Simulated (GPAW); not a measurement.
Computed results, one entry a study.

Optical response of AgBr. It takes space group Fm-3m (No. 225, cubic). Conventional cell: a = 5.740 Å, b = 5.740 Å, c = 5.740 Å, α = 90.00°, β = 90.00°, γ = 90.00°. Ag has 6 Br at 2.87 Å nearest. Br has 6 Ag at 2.87 Å nearest. Farther neighbours and most contacts between anions are not listed. The calculation used DFT, LDA, plane-wave PAW (GPAW data sets), scalar-relativistic, RPA, optical limit (and 2 further levels or steps) in GPAW 26.7.0, with response mesh 12×12×12, line width 0.2 eV, local field cutoff 50 eV, cutoff 450 eV, RPA kernel in one of its runs. The electronic dielectric constant ε∞, mean over x, y and z (by symmetry where fewer were run) (RPA) is 6.28 and the main peak of Im epsilon, first axis is 4.30 eV. It took 3 runs, 74 s in all on 1 thread of Arm Neoverse V1, shared host (the runs of this entry). At this level (LDA, RPA) AgBr has ε∞ = 6.28 and n = 2.54 at 1550 nm, and Im ε peaks at 4.3 eV. On the mesh the gap is 0.36 eV and the least direct gap 2.32 eV, so on this mesh the band edges lie at different points. The database entry behind the starting cell differs from later determinations by our own check (about 0.6 % short of the room-temperature cell). In this version of GPAW the matrix elements of the optical limit are incomplete, which can lower ε − 1 by up to a tenth where first-row anions or d states rule, and shift it by more in d metals. Excitons and phonon-assisted transitions are missing; LDA gaps are as a rule too small, which pulls the onset down and ε∞ up. Distinct maxima of Im ε, read by a parabola through the highest points, lie at 4.30 eV (10), 6.81 eV (3.8) and 7.97 eV (4.0).

```
Ag Br
1.0
     0.00000    2.87015    2.87015
     2.87015    0.00000    2.87015
     2.87015    2.87015    0.00000
Ag Br
1 1
Direct
  0.00000 0.00000 0.00000
  0.50000 0.50000 0.50000
```

[Machine, clock and banner lines and Python warnings are left out of the logs.]

[Logs are printed without paths, hosts, clocks, repeated set-up lines and the standing remarks that a program may print on its own settings, such as how far it seeks lower states.]

[Hosts, paths, dates, database ids (printed as entryN), source tags and the programs' standing remarks are cut or masked in the printed files.]
